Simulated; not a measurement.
# AlCu (Pm-3m): phonon inputs changed

Aim: a phonon run on AlCu (Pm-3m) at the usual settings, then tests of other inputs against it.

Method: DFT PBEsol, scalar-relativistic, plane waves, PAW.

This is a report of a sequence of runs, with most program output left out.

### Step 1. The starting structure

It takes space group Pm-3m (No. 221, cubic). Conventional cell: a = 2.955 Å, b = 2.955 Å, c = 2.955 Å, α = 90.00°, β = 90.00°, γ = 90.00°. Nearest to Al lie 8 Cu at 2.56 Å. Cu has 8 Al at 2.56 Å nearest. Farther neighbours are not listed.

### Step 2. Response at finite wavevector

The cell comes from relaxations at this level that are not shown. Stability and thermal properties need the whole zone. Linear response on a 4×4×4 q mesh gives force constants as far as a supercell of that size would.

The input, input.yaml:

```yaml
crystal:
  lattice:
    - [2.9551046821, 0.0, 0.0]
    - [0.0, 2.9551046821, 0.0]
    - [0.0, 0.0, 2.9551046821]
  atoms:
    - { symbol: Al, position: [0.0, 0.0, 0.0] }
    - { symbol: Cu, position: [0.5, 0.5, 0.5] }
kpoints:
  mp_grid: { grid: [12, 12, 12] }
hamiltonian:
  xc: pbesol
scf:
  occupations: { method: methfessel_paxton, width: 0.15 }
output:
  eigenvalues: true
phonons:
  method: dfpt
  qmesh: [4, 4, 4]
  temperatures: { t_max: 1000, t_step: 50 }
  qpath:
    path:
      - [[0.0, 0.0, 0.0], [0.0, 0.5, 0.0], [0.5, 0.5, 0.0], [0.0, 0.0, 0.0], [0.5, 0.5, 0.5], [0.0, 0.5, 0.0]]
      - [[0.5, 0.5, 0.5], [0.5, 0.5, 0.0]]
    npoints: 10
```

Started as:

```sh
$ dft run input.yaml --threads 4 --pin off --max-ram 7168MiB --backend cpu --events-out ev --progress --plain --runs-dir out
```

Wall time 4.5 min (4 threads of Intel Xeon 6975P-C (Granite Rapids), shared host); peak memory 1.3 GiB; 12 min of CPU time.

This step gave:

* volume per atom: 12.90 Å³
* gap on the k-mesh: 0 eV
* sum-rule residual before enforcement: 9.37e-5 eV/Å²
* lowest frequency on the path: -49.22 cm⁻¹
* point group: m-3m
* highest frequency on the path or at a solved wavevector: 329.8 cm⁻¹
* highest optical mode at the zone centre (no LO-TO term): 254.0 cm⁻¹
* lowest optical zone-centre mode: 254.0 cm⁻¹
* lowest mode on the q mesh (acoustic modes at Γ apart): -49.22 cm⁻¹

Frequencies (cm⁻¹) solved at each irreducible wavevector; negative means imaginary. Frequencies by wavevector, by row:

```
q in reciprocal lattice units  star  mode 1  mode 2  mode 3  mode 4  mode 5  mode 6
                        0 0 0     1       0       0       0     254     254     254
                     0 0 0.25     6    90.6    90.6   115.1   244.1   244.1   291.5
                     0 0 -0.5     3   129.5   129.5   155.7   230.7   230.7   329.8
                  0 0.25 0.25    12    29.1   124.7   151.5   241.4   282.7   292.2
                  0 0.25 -0.5    12    98.9   114.4   146.7   235.4   289.2   319.9
                  0 -0.5 -0.5     3   -49.2   -49.2   149.1   236.8   324.9   324.9
               0.25 0.25 0.25     8    81.6    81.6   142.3   277.4   277.4     289
               0.25 0.25 -0.5    12    88.3   110.1   125.9   257.4     291   315.4
               0.25 -0.5 -0.5     6      65      65   140.7   266.7   305.5   305.5
               -0.5 -0.5 -0.5     1   121.5   121.5   121.5   284.4   284.4   284.4
```

Symmetry leaves 10 wavevectors to solve. The lowest mode among them, the acoustic zeros apart, lies at q = (0, -0.5, -0.5) and is imaginary, 49.2i cm⁻¹, so the energy falls along it.

### Step 3. Test: a typed displacement of 0.08 Å

The change under test: a typed displacement of 0.08 Å. A short step drowns in force noise and a long one picks up anharmonic terms. Against the base run the input also has finite displacements, to which this key belongs, in place of linear response, in a 2×2×2 supercell.

Edit input.yaml of step 2 so:

```diff
@@ -17,4 +17,4 @@
 phonons:
-  method: dfpt
-  qmesh: [4, 4, 4]
+  method: fd
+  supercell: [2, 2, 2]
   temperatures: { t_max: 1000, t_step: 50 }
@@ -25 +25,2 @@
     npoints: 10
+  amplitude: 0.08
```

The job ended after 2.1 min (4 threads; peak memory 1.2 GiB).

Numbers from this step:

```yaml
atoms_in_the_supercell: 16
sum_rule_residual_before_enforcement: 2.18e-4 eV/Å²
lowest_frequency_on_the_path: -49.20 cm⁻¹
highest_frequency_on_the_path_or_at_a_solved_wavevector: 329.9 cm⁻¹
highest_optical_mode_at_the_zone_centre_no_lo_to_term: 254.1 cm⁻¹
lowest_optical_zone_centre_mode: 254.1 cm⁻¹
```

Patterns of degenerate modes are one choice out of their space. Modes at Γ, with each element's share of the kinetic energy:

```csv
mode,frequency (cm⁻¹),symmetry,Al %,Cu %
1,0.0,acoustic,30,70
2,0.0,acoustic,30,70
3,0.0,acoustic,30,70
4,254.1,T1u,70,30
5,254.1,T1u,70,30
6,254.1,T1u,70,30
```

Displacements in mode 4 (254.1 cm⁻¹), the largest set to 1:
```
Al1  0.00 -0.29  1.00
Cu2  0.00  0.12 -0.42
```

With finite displacements and a typed displacement of 0.08 Å in place of linear response, the modes at Γ move by up to 0.1 cm⁻¹. The program judged the typed step too long and went on with 0.02 Å, as its log says.

### Step 4. Test: symmetry off

The change under test: symmetry off. The result should not change, only the cost. Against the base run the input also has no q mesh.

input.yaml, the sections that differ from step 3:

```yaml
crystal:
  lattice:
    - [2.9551046821, 0.0, 0.0]
    - [0.0, 2.9551046821, 0.0]
    - [0.0, 0.0, 2.9551046821]
  atoms:
    - { symbol: Al, position: [0.0, 0.0, 0.0] }
    - { symbol: Cu, position: [0.5, 0.5, 0.5] }
  symmetry: { detect: false }
phonons:
  method: dfpt
# kpoints, hamiltonian, scf, output: as in step 3
```

The job ended after 51 s (4 threads; peak memory 1.3 GiB; 3 min of CPU time).

Numbers from this step:

| Item | Value |
| --- | --- |
| sum-rule residual before enforcement | 9.43e-5 eV/Å² |
| highest optical mode at the zone centre (no LO-TO term) | 254.0 cm⁻¹ |
| lowest optical zone-centre mode | 254.0 cm⁻¹ |

Patterns of degenerate modes are one choice out of their space. The modes at Γ (shares of kinetic energy by element, %):

```
mode  frequency (cm⁻¹)  symmetry  Al %  Cu %
   1               0.0  acoustic    30    70
   2               0.0  acoustic    30    70
   3               0.0  acoustic    30    70
   4             254.0       T1u    70    30
   5             254.0       T1u    70    30
   6             254.0       T1u    70    30
```

With symmetry off the modes at Γ move by less than 0.1 cm⁻¹.

### Step 5. Test: SCF threshold 1e-07 eV

The change under test: SCF threshold 1e-07 eV. Left out, the threshold of a response run is 1e-10 eV or tighter, since second derivatives need a tighter ground state than energies do; the typed value is looser. Against the base run the input also has a 2×2×2 q mesh.

Edit input.yaml of step 4 so:

```diff
@@ -8,3 +8,2 @@
     - { symbol: Cu, position: [0.5, 0.5, 0.5] }
-  symmetry: { detect: false }
 kpoints:
@@ -15,2 +14,3 @@
   occupations: { method: methfessel_paxton, width: 0.15 }
+  convergence: { dr2_threshold: 1.0e-07 }
 output:
@@ -19 +19,8 @@
   method: dfpt
+  qmesh: [2, 2, 2]
+  temperatures: { t_max: 1000, t_step: 50 }
+  qpath:
+    path:
+      - [[0.0, 0.0, 0.0], [0.0, 0.5, 0.0], [0.5, 0.5, 0.0], [0.0, 0.0, 0.0], [0.5, 0.5, 0.5], [0.0, 0.5, 0.0]]
+      - [[0.5, 0.5, 0.5], [0.5, 0.5, 0.0]]
+    npoints: 10
```

Run time: 36 s. Hardware: 4 threads; peak memory 0.69 GiB; 2.1 min of CPU time.

Numbers from this step:

* sum-rule residual before enforcement: 4.29e-4 eV/Å²
* lowest frequency on the path: -49.22 cm⁻¹
* highest frequency on the path or at a solved wavevector: 329.8 cm⁻¹

Frequencies (cm⁻¹) solved at each irreducible wavevector; negative means imaginary. Frequencies by wavevector, by row:

```csv
q in reciprocal lattice units,star,mode 1,mode 2,mode 3,mode 4,mode 5,mode 6
0 0 0,1,0,0,0,254,254,254
0 0 -0.5,3,129.5,129.5,155.7,230.7,230.7,329.8
0 -0.5 -0.5,3,-49.2,-49.2,149.1,236.8,324.9,324.9
-0.5 -0.5 -0.5,1,121.5,121.5,121.5,284.4,284.4,284.4
```

Patterns of degenerate modes are one choice out of their space. Modes at Γ, with each element's share of the kinetic energy:

(Unchanged from step 4.)

With SCF threshold 1e-07 eV the modes at Γ move by less than 0.1 cm⁻¹. The program converged the ground state far past the typed threshold, as a response run does, so the frequencies hardly move; the sum-rule residuals can still show it.

### Step 6. Test: field response on

The change under test: field response on. The response to a static field needs a gap. Against the base run the input also has no q mesh and a cap on SCF iterations.

input.yaml, the sections that differ from step 5:

```yaml
scf:
  occupations: { method: methfessel_paxton, width: 0.15 }
  max_iter: 80
phonons:
  method: dfpt
  dielectric: true
  rigid_motions: translations
# crystal, kpoints, hamiltonian, output: as in step 5
```

Elapsed: 1.2 s, on 4 threads; peak memory 0.41 GiB.

The run ended with an error after its SCF cycle had converged; no result of it is taken.

The fault put into the input: a field response asked of a metal.

### Step 7. Results

```yaml
highest_optical_mode_at_the_zone_centre_no_lo_to_term_base: 254 cm⁻¹
lowest_optical_zone_centre_mode_base: 254 cm⁻¹
highest_optical_mode_at_the_zone_centre_no_lo_to_term_a_typed_displacement_of_0p08_a: 254 cm⁻¹
lowest_optical_zone_centre_mode_a_typed_displacement_of_0p08_a: 254 cm⁻¹
highest_optical_mode_at_the_zone_centre_no_lo_to_term_symmetry_off: 254 cm⁻¹
lowest_optical_zone_centre_mode_symmetry_off: 254 cm⁻¹
highest_optical_mode_at_the_zone_centre_no_lo_to_term_scf_threshold_1e_07_ev: 254 cm⁻¹
lowest_optical_zone_centre_mode_scf_threshold_1e_07_ev: 254 cm⁻¹
```

With finite displacements and a typed displacement of 0.08 Å in place of linear response, the modes at Γ move by up to 0.1 cm⁻¹. The program judged the typed step too long and went on with 0.02 Å, as its log says. With symmetry off the modes at Γ move by less than 0.1 cm⁻¹. With SCF threshold 1e-07 eV the modes at Γ move by less than 0.1 cm⁻¹. The program converged the ground state far past the typed threshold, as a response run does, so the frequencies hardly move; the sum-rule residuals can still show it. With field response on the run ended with an error: a field response asked of a metal. The base run itself has imaginary modes: it ran to its end, but the structure is not a minimum. With no gap, or one that is small against the smearing, the frequencies hang on the k mesh and the smearing, most of all near Kohn anomalies. A phonon run warned that its eigensolver left some bands unconverged in a pass. These are harmonic frequencies at zero temperature: anharmonic shifts, linewidths and thermal expansion are left out.

[Logs are printed without paths, hosts, clocks, repeated set-up lines and the standing remarks that a program may print on its own settings, such as how far it seeks lower states.]

[Hosts, paths, dates, database ids (printed as entryN), source tags and the programs' standing remarks are cut or masked in the printed files.]
